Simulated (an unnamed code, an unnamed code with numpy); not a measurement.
## CdS: Seebeck coefficient, 600 K against p-type doping, fitted and tested on a withheld row

System: CdS, 1 Cd and 1 S in the cell, space group F-43m. Cell as run: a = 4.071, b = 4.071, c = 4.071 Å, angles 60.0, 60.0, 60.0°, 2 atoms. From the study “CdS: band edges, effective masses and transport”.

Method: DFT LDA, scalar-relativistic, plane waves, PAW; PAW set soft_1 (unnamed code). Settings shared by all rows: cutoff 420 eV. The valence top is 3-fold degenerate, so holes have several branches whose masses depend on direction. Spin–orbit coupling, left out here, would split a branch off, which lowers the hole density of states and the p-type Seebeck coefficient. Semilocal functionals usually give gaps that are too small, and light masses that are too light along with them. Spin–orbit coupling is left out, which can shift and split bands of the heavier elements.

Boltzmann transport in rigid bands with a constant relaxation time, without phonon drag. Mean of the diagonal.

Results; the value marked ? is withheld:

```
p-type doping (cm⁻³)  Seebeck coefficient, 600 K (μV/K)
            1.000e17                              875.2
            1.000e18                                  ?
            3.000e18                              590.8
            1.000e19                              487.2
            3.000e19                              393.1
            1.000e20                              291.1
            3.000e20                              201.3
            1.000e21                              115.4
```

Choose a law, fit it, and give the withheld Seebeck coefficient, 600 K (p-type doping = 1.000e18 cm⁻³).

**Law.** For a non-degenerate semiconductor the Seebeck coefficient moves by (k/e) ln 10 = 198 μV/K for each decade of carriers, a straight line in log10 n. Only rows with |S| over 200 μV/K (a picked bound, near the onset of degeneracy) and past any maximum of |S| are used. In symbols, S = c0 + c1 log10 n, with Seebeck coefficient, 600 K in μV/K.

**Fit.** Least squares on 6 rows: the means are 19.0718 for log10 n and 473.117 for the value; the sums about the means are Sxx = 7.65163 and Sxy = -1487.37. So c1 = Sxy/Sxx = -194.386 and c0 = 473.117 − c1 × 19.0718 = 4180.42.

```
p-type doping (cm⁻³)  log10 n  computed     fit  computed − fit
            1.000e17       17     875.2  875.86           -0.66
            3.000e18   18.477     590.8  588.75            2.05
            1.000e19       19     487.2  487.09            0.11
            3.000e19   19.477     393.1  394.36           -1.26
            1.000e20       20     291.1  292.70           -1.60
            3.000e20   20.477     201.3  199.98            1.32
```

The slope is -194 μV/K a decade, 98 % of the non-degenerate 198.

**Prediction.** At p-type doping = 1.000e18 cm⁻³, log10 n = 18, so the law predicts 681.47 μV/K. The computed value is 685.3 μV/K, 3.83 above the prediction (0.6 % of it). The row lies between fitted rows, so this is an interpolation. The miss is 2.9 times the rms residual of the fit, 1.33.

Wall times in the study that this comes from, which may hold more runs than are used here (unnamed code, LDA, CdS, 2 atoms, cutoff 420 eV), all on 4 threads of Arm Neoverse V1, shared host:

| run | k-mesh | dense mesh | runs | wall time |
| --- | --- | --- | --- | --- |
| SCF | 6×6×6 | – | 1 | 1.1 s |
| cell relaxation | 8×8×8 | – | 2 | 1.6 to 2.4 s each |
| SCF, dense-mesh levels and bands, from a saved state | 8×8×8 | 16×16×16 | 1 | 3.5 s |
| SCF and states at listed k-points, from a saved state | 8×8×8 | – | 1 | 2.5 s |

Each time is that of one step. Some steps read the files of earlier runs, which need not all be listed here.

[Launcher and loader lines and one remark on files are left out of these logs.]

[Logs are printed without paths, hosts, clocks, repeated set-up lines and the standing remarks that a program may print on its own settings, such as how far it seeks lower states.]

[Hosts, paths, dates, database ids (printed as entryN), source tags and the programs' standing remarks are cut or masked in the printed files.]
